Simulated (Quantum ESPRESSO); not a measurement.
# Core-hole calculation of the Cu K edge in Cu2S (Fm-3m), part 2 of 3

What does one-electron theory with a core hole give for the Cu K edge of Cu2S (Fm-3m)?

Quantum ESPRESSO 7.5; X-ray absorption near-edge structure, plane-wave PAW LDA, one-electron final states by a Lanczos continued fraction.

So far. Step 2 (The field without a hole): The mesh shows no gap, so the system is treated as a metal and the core electron is put at the Fermi level (neutral cell). Step 3 (Spectrum without a core hole, Cu atom 1): Main maxima below 30 eV (height): 4.6 eV (0.94), 12.7 eV (1.42), 15.6 eV (1.53), 20.7 eV (1.22) and 25.8 eV (1.32). A K edge sees empty p states on the absorber.

### Step 5. The atom with a core hole

Level of this step: all-electron atom with a core hole and its PAW potential, LDA, scalar-relativistic (Quantum ESPRESSO).

The frozen core must hold the hole, so the absorber gets a data set of its own.

File Cu.lda-dn-kjpaw-1sch.ld1.in:

```
&input
   title='Cu', zed=29., rel=1, iswitch=3, dft='PZ',
   config='1s1 2s2 2p6 3s2 3p6 4s2 4p0 3d10'
/
&inputp
   file_pseudopw='Cu.lda-dn-kjpaw-1sch.UPF', author='',
   lpaw=.true.,
   pseudotype=3,
   lloc=-1,
   rcloc=1.9,
   which_augfun='PSQ',
   rmatch_augfun_nc=.true.,
   nlcc=.true.,
   new_core_ps=.true.,
   rcore=1.0,
   tm=.true.,
   zval=12,
   lgipaw_reconstruction=.true., use_paw_as_gipaw=.true.
/
6
4S  1  0  2.00  0.00  1.17  2.10  0.0
4S  1  0  0.00  6.10  1.17  2.10  0.0
4P  2  1  0.00  0.00  1.17  2.10  0.0
4P  2  1  0.00  6.30  1.17  2.10  0.0
3D  3  2  10.00  0.00  1.17  1.80  0.0
3D  3  2  0.00  -0.20  1.17  1.80  0.0
```

The run is started by

```sh
ld1.x < Cu.lda-dn-kjpaw-1sch.ld1.in > Cu.lda-dn-kjpaw-1sch.ld1.out
```

Log:

```text
     [... banner and references ...]
PAW data will be used for GIPAW calculation
     --------------------------- All-electron run ----------------------------

     Cu
     scalar relativistic calculation

     atomic number is 29.00
     dft =PZ   lsd =0 sic =0 latt =0  beta=0.20 tr2=1.0E-14
     Exchange-correlation= PZ
                           (   1   1   0   0   0   0   0)
     mesh =1199 r(mesh) = 100.25372 a.u. xmin = -7.00 dx = 0.01250
     1 Ry =  13.60569312 eV, c = 137.03599908

     n l     nl                  e(Ry)          e(Ha)          e(eV)
     1 0     1S 1( 1.00)      -673.7219      -336.8609     -9166.4529
     2 0     2S 1( 2.00)       -83.0473       -41.5236     -1129.9159
     2 1     2P 1( 6.00)       -73.5362       -36.7681     -1000.5110
[...]
3 2     3D 1(10.00)        -0.7898        -0.3949       -10.7453

     final scf error:  3.6E-15 reached in  23 iterations

     Etot =   -2643.535718 Ry,   -1321.767859 Ha,  -35967.135736 eV

     Ekin =    2675.040961 Ry,    1337.520480 Ha,   36395.786403 eV
     Encl =   -6539.748393 Ry,   -3269.874196 Ha,  -88977.809733 eV
     Eh   =    1335.868962 Ry,     667.934481 Ha,   18175.423154 eV
     Exc  =    -114.697248 Ry,     -57.348624 Ha,   -1560.535560 eV

     normalization and overlap integrals

     s(1S/1S) =  1.000000  <r> =   0.0517  <r2> =    0.0036  r(max) =   0.0341
     s(1S/2S) = -0.004157
     s(1S/3S) = -0.001547
     s(1S/4S) = -0.000367
     s(2S/2S) =  1.000000  <r> =   0.2298  <r2> =    0.0623  r(max) =   0.1935
[...]
s(2P/2P) =  1.000000  <r> =   0.1991  <r2> =    0.0486  r(max) =   0.1526
     s(2P/3P) = -0.000741
     s(2P/4P) = -0.000107
     s(3S/3S) =  1.000000  <r> =   0.6915  <r2> =    0.5532  r(max) =   0.5961
[...]
Encl =   -6539.748393 Ry,   -3269.874196 Ha,  -88977.809733 eV
     Eh   =    1335.868962 Ry,     667.934481 Ha,   18175.423154 eV
     Exc  =    -114.697248 Ry,     -57.348624 Ha,   -1560.535560 eV

     normalization and overlap integrals

[...]
s(2S/4S) = -0.000212
     s(2P/2P) =  1.000000  <r> =   0.1991  <r2> =    0.0486  r(max) =   0.1526
     s(2P/3P) = -0.000741
     s(2P/4P) = -0.000107
     s(3S/3S) =  1.000000  <r> =   0.6915  <r2> =    0.5532  r(max) =   0.5961
     s(3S/4S) = -0.000124
     s(3P/3P) =  1.000000  <r> =   0.7159  <r2> =    0.6064  r(max) =   0.5961
     s(3P/4P) = -0.000066
     s(4S/4S) =  1.000000  <r> =   2.6699  <r2> =    8.3652  r(max) =   2.1069
     s(4P/4P) =  1.000000  <r> =   4.1268  <r2> =   20.8534  r(max) =   3.0274
     s(3D/3D) =  1.000000  <r> =   0.9068  <r2> =    1.1188  r(max) =   0.5600

     ------------------------ End of All-electron run ------------------------

     ---------------------- Testing the pseudopotential ----------------------

     Cu
     scalar relativistic calculation

     atomic number is 29.00   valence charge is 12.00
     dft = SLA  PZ   NOGX NOGC   lsd =0 sic =0 latt =0  beta=0.20 tr2=1.0E-14
     mesh =1199 r(mesh) = 100.25372 xmin = -7.00 dx = 0.01250

     n l     nl             e AE (Ry)        e PS (Ry)    De AE-PS (Ry)
     1 0     4S   1( 2.00)       -0.44770       -0.44770        0.00000
     2 1     4P   1( 0.00)       -0.09469       -0.09469        0.00000
     3 2     3D   1(10.00)       -0.78977       -0.78977        0.00001

     eps = 8.1E-15  iter =  4

     Etot =   -2643.535718 Ry,   -1321.767859 Ha,  -35967.135736 eV
     Etotps =  -215.925849 Ry,    -107.962925 Ha,   -2937.820843 eV

     Ekin =     228.621191 Ry,     114.310595 Ha,    3110.549765 eV
     Encl =    -453.165261 Ry,    -226.582630 Ha,   -6165.627470 eV
     Ehrt =     123.315460 Ry,      61.657730 Ha,    1677.792311 eV
     Ecxc =    -114.697240 Ry,     -57.348620 Ha,   -1560.535448 eV
     (Ecc =     -19.984111 Ry,      -9.992055 Ha,    -271.897679 eV)

     ---------------------- End of pseudopotential test ----------------------
```

The job ended after 0.73 s (1 MPI rank of Arm Neoverse V1, shared host; peak memory 0.13 GiB).

Removing the core electron and adding it to the valence shell costs the free atom 8992.5 eV.

### Step 6. Supercell with XCH, Cu atom 1

The holes are 5.6 Å apart. The excited electron is kept in the cell, where it fills the lowest empty states and screens the hole.

File scf.in:

```
&control
   calculation='scf', prefix='x', pseudo_dir='../pp', outdir='tmp', tprnfor=.true.
/
&system
   ibrav=0, nat=12, ntyp=3, nbnd=70
   ecutwfc=61, ecutrho=340
   occupations='smearing', smearing='mv', degauss=0.015
/
&electrons
   conv_thr=1.2e-07, electron_maxstep=120
   mixing_beta=0.5
/
ATOMIC_SPECIES
Cu0 1.0 Cu.lda-dn-kjpaw-1sch.UPF
Cu 1.0 Cu.lda-dn-kjpaw.UPF
S 1.0 S.lda-nl-kjpaw.UPF
CELL_PARAMETERS angstrom
  0.00000000 -5.55295600 0.00000000
  -5.55295600 0.00000000 0.00000000
  0.00000000 0.00000000 -5.55295600
ATOMIC_POSITIONS crystal
Cu0  0.75000000 0.75000000 0.75000000
Cu   0.25000000 0.75000000 0.25000000
Cu   0.75000000 0.25000000 0.25000000
Cu   0.25000000 0.25000000 0.75000000
Cu   0.25000000 0.25000000 0.25000000
Cu   0.75000000 0.25000000 0.75000000
Cu   0.25000000 0.75000000 0.75000000
Cu   0.75000000 0.75000000 0.25000000
S    0.00000000 0.00000000 0.00000000
S    0.50000000 0.00000000 0.50000000
S    0.00000000 0.50000000 0.50000000
S    0.50000000 0.50000000 0.00000000
K_POINTS automatic
5 5 5 0 0 0
```

The run is started by

```sh
OMP_NUM_THREADS=1 mpirun --oversubscribe --bind-to none -np 4 pw.x -nk 4 -in scf.in > scf.out
```

Log:

```text
     [... banner and references ...]
[banner, memory and clock lines left out]
using ibrav=0 with symmetry is DISCOURAGED, use correct ibrav instead

     G-vector sticks info

     bravais-lattice index     =            0
     lattice parameter (alat)  =      10.4936  a.u.
     unit-cell volume          =    1155.4983 (a.u.)^3
     number of atoms/cell      =           12
     number of atomic types    =            3
     number of electrons       =       113.00
     number of Kohn-Sham states=           70
     kinetic-energy cutoff     =      61.0000  Ry
     charge density cutoff     =     340.0000  Ry
     scf convergence threshold =      1.2E-07
     mixing beta               =       0.5000
     number of iterations used =            8  plain     mixing
     Exchange-correlation= SLA  PZ   NOGX NOGC
                           (   1   1   0   0   0   0   0)

     celldm(1)=  10.493566  celldm(2)=   0.000000  celldm(3)=   0.000000
     celldm(4)=   0.000000  celldm(5)=   0.000000  celldm(6)=   0.000000

     crystal axes: (cart. coord. in units of alat)
               a(1) = (   0.000000  -1.000000   0.000000 )
               a(2) = (  -1.000000   0.000000   0.000000 )
               a(3) = (   0.000000   0.000000  -1.000000 )

     reciprocal axes: (cart. coord. in units 2 pi/alat)
               b(1) = ( -0.000000 -1.000000 -0.000000 )
               b(2) = ( -1.000000 -0.000000 -0.000000 )
               b(3) = ( -0.000000 -0.000000 -1.000000 )

     PseudoPot. #1 for Cu:     Pseudo is Projector augmented-wave + core cor, Zval = 12.0

     PseudoPot. #2 for Cu:     Pseudo is Projector augmented-wave + core cor, Zval = 11.0

[...]
Davidson diagonalization with overlap
     ethr =  3.27E-09,  avg # of iterations =  3.7

     End of self-consistent calculation

          k =-0.0000-0.0000-0.0000 (  9315 PWs)   bands (ev):

    -4.8981  -3.6712  -3.6712  -3.6712   2.0416   2.0416   2.3118   2.3613
     2.3613   2.3613   3.2054   3.2054   4.9222   4.9222   4.9222   5.1341
     5.1341   5.1341   5.2948   5.2948   5.2948   6.6166   6.7016   6.7016
[...]
8.6071   8.6071   8.7163   8.7332   8.7332   9.3737  10.3580  10.3580
    10.3580  11.8186  11.9508  11.9508  11.9508  12.1832  12.1832  13.5736
    13.5736  13.5736  17.2871  17.7062  17.7062  18.8562

     [... bands of 9 further k-points ...]

     the Fermi energy is    11.3360 ev

!    total energy              =   -1927.23199569 Ry
     total all-electron energy =    -28961.792769 Ry
     estimated scf accuracy    <       0.00000011 Ry
     smearing contrib. (-TS)   =      -0.00211814 Ry
     internal energy E=F+TS    =   -1927.22987756 Ry

     The total energy is F=E-TS. E is the sum of the following terms:
     one-electron contribution =    -351.08282015 Ry
     hartree contribution      =     318.81084426 Ry
     xc contribution           =    -374.80210064 Ry
     ewald contribution        =    -680.16668943 Ry
     one-center paw contrib.   =    -839.98911160 Ry

     convergence has been achieved in  10 iterations

     Forces acting on atoms (cartesian axes, Ry/au):

     atom    1 type  1   force =    -0.00000000   -0.00000000   -0.00000000
     atom    2 type  2   force =    -0.00000000   -0.00000000   -0.00000000
     atom    3 type  2   force =    -0.00000000   -0.00000000   -0.00000000
[...]
atom   11 type  3   force =     0.00747651   -0.00747651    0.00747651
     atom   12 type  3   force =     0.00747651    0.00747651   -0.00747651

     Total force =     0.025899     Total SCF correction =     0.000103

     XML data file, charge density, pseudopotentials, collected wavefunctions
```

Elapsed: 69 s, on 4 MPI ranks; peak memory 0.29 GiB.

Energy with the hole: -394045.265 eV, cores included.

### Step 7. Spectrum with XCH, Cu atom 1

The Lanczos recursion gives the spectrum without computing empty bands; each polarisation needs a run of its own on the full k mesh. xe0 is set between filled and empty states, and states below it are cut, here at the Fermi level, which holds the excited electron. The file of filecore holds the core orbital, taken from the hole-free data set.

File xspectra.in:

```
&input_xspectra
   calculation='xanes_dipole', edge='K'
   prefix='x', outdir='tmp', xiabs=1, xe0=11.336
   xonly_plot=.false., x_save_file='xanes.sav'
   xniter=3000, xcheck_conv=20, xerror=0.005
   xcoordcrys=.false., xepsilon(1)=1, xepsilon(2)=0, xepsilon(3)=0
/
&plot
   xnepoint=413, xemin=-10, xemax=45, terminator=.true., cut_occ_states=.true.
   xgamma=0.4
/
&pseudos
   filecore='../Cu.wfc'
/
&cut_occ
   cut_desmooth=0.1, cut_stepl=0.05, cut_stepu=0.05, cut_ierror=1e-5
/
4 4 4 0 0 0
```

The run is started by

```sh
OMP_NUM_THREADS=1 mpirun --oversubscribe --bind-to none -np 4 xspectra.x -nk 4 -in xspectra.in > xspectra.out
```

Log:

```text
     [... banner and references ...]
Reading input_file

     calculation: xanes_dipole

     xepsilon  [cartesian coordinates]:   1.000000   0.000000   0.000000

     xonly_plot: FALSE
        => complete calculation: Lanczos + spectrum plot

     filecore (core-wavefunction file): ../Cu.wfc

     main plot parameters:
        cut_occ_states: TRUE
        gamma_mode:  constant
        -> using xgamma [eV]:  0.40
        xemin [eV]: -10.00
        xemax [eV]:  45.00
        xnepoint:  413
        xe0 [eV]:  11.336000 (energy zero read in input file)

     WARNING: variable ef_r is obsolete

                      Reading SCF save directory: x.save

     tmp/x.save/

     Exchange-correlation= PZ
                           (   1   1   0   0   0   0   0)

     G-vector sticks info

                           Getting the Fermi energy

     From SCF save directory:
        ehomo [eV]:   11.6414 (highest occupied level)
        elumo [eV]:   11.7336 (lowest occupied level)
        ef    [eV]:   11.6414

     -> ef (in eV) will be written in x_save_file

                           Energy zero of the spectrum

     -> ef will NOT be used as energy zero of the spectrum
       (because xe0 read in input file)

     G-vector sticks info

     bravais-lattice index     =            0
     lattice parameter (alat)  =      10.4936  a.u.
     unit-cell volume          =    1155.4983 (a.u.)^3
     number of atoms/cell      =           12
     number of atomic types    =            3
     number of electrons       =       113.00
     number of Kohn-Sham states=           70
     kinetic-energy cutoff     =      61.0000  Ry
     charge density cutoff     =     340.0000  Ry
     Exchange-correlation= PZ
                           (   1   1   0   0   0   0   0)

     celldm(1)=  10.493566  celldm(2)=   0.000000  celldm(3)=   0.000000
     celldm(4)=   0.000000  celldm(5)=   0.000000  celldm(6)=   0.000000

     crystal axes: (cart. coord. in units of alat)
               a(1) = (   0.000000  -1.000000   0.000000 )
               a(2) = (  -1.000000   0.000000   0.000000 )
               a(3) = (   0.000000   0.000000  -1.000000 )

     reciprocal axes: (cart. coord. in units 2 pi/alat)
               b(1) = ( -0.000000 -1.000000 -0.000000 )
               b(2) = ( -1.000000 -0.000000 -0.000000 )
               b(3) = ( -0.000000 -0.000000 -1.000000 )

     PseudoPot. #1 for Cu:     Pseudo is Projector augmented-wave + core cor, Zval = 12.0

     PseudoPot. #2 for Cu:     Pseudo is Projector augmented-wave + core cor, Zval = 11.0

     ../pp/S.lda-nl-kjpaw.UPF
     Pseudo is Projector augmented-wave + core cor, Zval =  6.0
     Shape of augmentation charge: PSQ
     Using radial grid of 1151 points,  4 beta functions with:
                l(1) =   0
                l(2) =   0
                l(3) =   1
                l(4) =   1
     Q(r) pseudized with 0 coefficients

     atomic species   valence    mass     pseudopotential
     Cu0              12.00     1.00000     Cu( 1.00)
     Cu               11.00     1.00000     Cu( 1.00)
     S                 6.00     1.00000     S ( 1.00)

     24 Sym. Ops. (no inversion) found

   Cartesian axes

     site n.     atom                  positions (alat units)
         1        Cu0    tau(   1) = (  -0.7500000  -0.7500000  -0.7500000  )
         2        Cu     tau(   2) = (  -0.7500000  -0.2500000  -0.2500000  )
         3        Cu     tau(   3) = (  -0.2500000  -0.7500000  -0.2500000  )
         4        Cu     tau(   4) = (  -0.2500000  -0.2500000  -0.7500000  )
         5        Cu     tau(   5) = (  -0.2500000  -0.2500000  -0.2500000  )
         6        Cu     tau(   6) = (  -0.2500000  -0.7500000  -0.7500000  )
         7        Cu     tau(   7) = (  -0.7500000  -0.2500000  -0.7500000  )
         8        Cu     tau(   8) = (  -0.7500000  -0.7500000  -0.2500000  )
         9        S      tau(   9) = (   0.0000000   0.0000000   0.0000000  )
        10        S      tau(  10) = (   0.0000000  -0.5000000  -0.5000000  )
[...]
k(    4) = (  -0.0000000  -0.0000000  -0.7500000), wk =   0.0312500
        k(    5) = (  -0.2500000  -0.0000000  -0.0000000), wk =   0.0312500
[...]
k(   62) = (  -0.7500000  -0.7500000  -0.2500000), wk =   0.0312500
        k(   63) = (  -0.7500000  -0.7500000  -0.5000000), wk =   0.0312500
        k(   64) = (  -0.7500000  -0.7500000  -0.7500000), wk =   0.0312500

     Dense  grid:   122321 G-vectors     FFT dimensions: (  64,  64,  64)

     Smooth grid:    74269 G-vectors     FFT dimensions: (  54,  54,  54)

     The potential is recalculated from file :
     tmp/x.save/charge-density

     Starting wfcs are   88 atomic wfcs
     Checking if some PAW data can be deallocated...

               Reading core wavefunction file for the absorbing atom

     ../Cu.wfc successfully read

                              Attributing the PAW radii
                     for the absorbing atom [units: Bohr radius]

        PAW proj 1: r_paw(l= 0)= 3.15  (1.5*r_cut)
        PAW proj 2: r_paw(l= 0)= 3.15  (1.5*r_cut)
        PAW proj 3: r_paw(l= 1)= 3.15  (1.5*r_cut)
        PAW proj 4: r_paw(l= 1)= 3.15  (1.5*r_cut)
        PAW proj 5: r_paw(l= 2)= 2.70  (1.5*r_cut)
        PAW proj 6: r_paw(l= 2)= 2.70  (1.5*r_cut)

        NB: The calculation will not necessary use all these r_paw values.
            - For a edge in the electric-dipole approximation,
              only the r_paw(l=1) values are used.
            - For a K edge in the electric-quadrupole approximation,
              only the r_paw(l=2) values are used.

            - For a L2 or L3 edge in the electric-quadrupole approximation,

              all projectors (s, p and d) are used.

                          Starting XANES calculation
                     in the electric dipole approximation

     Method of calculation based on the Lanczos recursion algorithm
        - STEP 1: Construction of a kpoint-dependent Lanczos basis,
          in which the Hamiltonian is tridiagonal (each 'iter'
          corresponds to the calculation of one more Lanczos vector)
        - STEP 2: Calculation of the cross-section as a continued fraction
          averaged over the k-points.

     ... Begin STEP 1 ...

        Radial transition matrix element(s) used in the calculation of the
        initial vector of the Lanczos basis (|tilde{phi}_abs> normalized)
        | For PAW proj. (l=1) #1: radial matrix element =   0.003744213
        | For PAW proj. (l=1) #2: radial matrix element =   0.007051995

NB: the    16 k-point are not all listed below because npool=  4
        |-------------------------------------------------------------
        ! k-point #     1:  (-0.0000, -0.0000, -0.0000),  0.0312,   1
        |-------------------------------------------------------------
 okvan= T
        |   Norm of the initial Lanczos vector: 0.52160596E-02
        |   Estimated error at iter     20:   1.01135876
        |   Estimated error at iter     40:   0.33963056
        |   Estimated error at iter     60:   0.48336997
        |   Estimated error at iter     80:   0.28145582
        |   Estimated error at iter    100:   0.16840302
[...]
!   => CONVERGED at iter    220 with error=  0.00352233
        |-------------------------------------------------------------
        ! k-point #     2:  (-0.0000, -0.0000, -0.2500),  0.0312,   1
        |-------------------------------------------------------------
 okvan= T
        |   Norm of the initial Lanczos vector: 0.52160540E-02
[...]
!   => CONVERGED at iter    360 with error=  0.00080704
        |-------------------------------------------------------------
     [... 13 further k-points ...]
        ! k-point #    16:  (-0.7500, -0.0000, -0.7500),  0.0312,   1
        |-------------------------------------------------------------
 okvan= T
        |   Norm of the initial Lanczos vector: 0.52160611E-02
[...]
|   Estimated error at iter    420:   0.02476780
        |   Estimated error at iter    440:   0.01623760
        |   Estimated error at iter    460:   0.01486056
        !   => CONVERGED at iter    480 with error=  0.00341761

     Results of STEP 1 successfully written in x_save_file
     x_save_file name:
     ->  xanes.sav
     x_save_file version:  2

     ... End STEP 1 ...

     ... Begin STEP 2 ...

     The spectrum is calculated using the following parameters:
        xe0 [eV]:   11.3360
        the occupied states are elimintate from the spectrum
        xemin [eV]: -10.00
        xemax [eV]:  45.00
        xnepoint:  413
        constant broadening parameter [eV]:    0.400
        Core level energy [eV]:  -8979.
         (from electron binding energy of neutral atoms in X-ray data booklet)

     Cross-section successfully written in xanes.dat

     ... End STEP 2 ...

                                END JOB XSpectra
```

Run time: 99 s. Hardware: 4 MPI ranks; peak memory 0.17 GiB; 6.6 min of CPU time.

The Cu K spectrum, Cu atom 1, excited-electron core hole (neutral cell) (energy from the energy zero of the input (xe0, at the border of filled and empty states); intensity scaled to a mean of 1 over the first 20 eV; folded afterwards to Lorentzian half width 0.78 eV up to 4 eV, rising linearly to 1.75 eV at 25 eV; the points at xe0, where the cut of filled states can leave a spike, are interpolated):

```
E (eV)  intensity
  -2.0       0.10
  -1.5       0.12
  -1.0       0.15
  -0.5       0.20
   0.0       0.28
   0.5       0.39
   1.0       0.51
   1.5       0.60
   2.0       0.68
   2.5       0.85
   3.0       1.07
   3.5       1.07
   4.0       0.94
   4.5       0.85
   5.0       0.83
   5.5       0.83
   6.0       0.89
   6.5       0.96
   7.0       0.99
   7.5       0.97
   8.0       0.97
   8.5       1.01
   9.0       1.08
   9.5       1.15
  10.0       1.20
  10.5       1.24
  11.0       1.26
  11.5       1.27
  12.0       1.29
  12.5       1.30
  13.0       1.30
  13.5       1.29
  14.0       1.26
  14.5       1.24
  15.0       1.20
  15.5       1.14
  16.0       1.06
  16.5       1.00
  17.0       0.96
  17.5       0.94
  18.0       0.92
  18.5       0.92
  19.0       0.95
  19.5       1.00
  20.0       1.05
  20.5       1.07
  21.0       1.07
  21.5       1.05
  22.0       1.04
  22.5       1.05
  23.0       1.06
  23.5       1.08
  24.0       1.10
  24.5       1.13
  25.0       1.14
  25.5       1.12
  26.0       1.09
  26.5       1.06
  27.0       1.04
  27.5       1.02
  28.0       1.00
  28.5       0.97
  29.0       0.95
  29.5       0.95
  30.0       0.95
  30.5       0.95
  31.0       0.95
  31.5       0.93
  32.0       0.91
```

Main maxima below 30 eV (height): 3.2 eV (1.10), 7.0 eV (0.99), 12.6 eV (1.30), 20.7 eV (1.08) and 25.0 eV (1.14). 

The total-energy difference is 8996.28 eV. One term is added: -29.79 eV, since the hole is spin-paired here and a spin-polarised one costs that much less in the free atom (computed apart). The photon energy is then 8966.49 eV. The tabulated edge of the element is 8979 eV. The functional leaves an error in such absolute values: in the free atom LDA prices this hole 18.3 eV below PBE (computed apart), and PBE is itself good to a few eV.

(Part 2 of 3 ends here.)

[Banner, clock and machine lines of the logs are left out without a mark of their own.]

[Logs are printed without paths, hosts, clocks, repeated set-up lines and the standing remarks that a program may print on its own settings, such as how far it seeks lower states.]

[Hosts, paths, dates, database ids (printed as entryN), source tags and the programs' standing remarks are cut or masked in the printed files.]

[Lists of maxima count a maximum above −3 eV only where it reaches 4 % of the highest in the window and stands out from its surroundings by 2 % of it (1.5 % where it reaches 55 %); shoulders and weaker maxima are passed over, and of the rest the first, up to two pre-edge ones and the few strongest are named.]
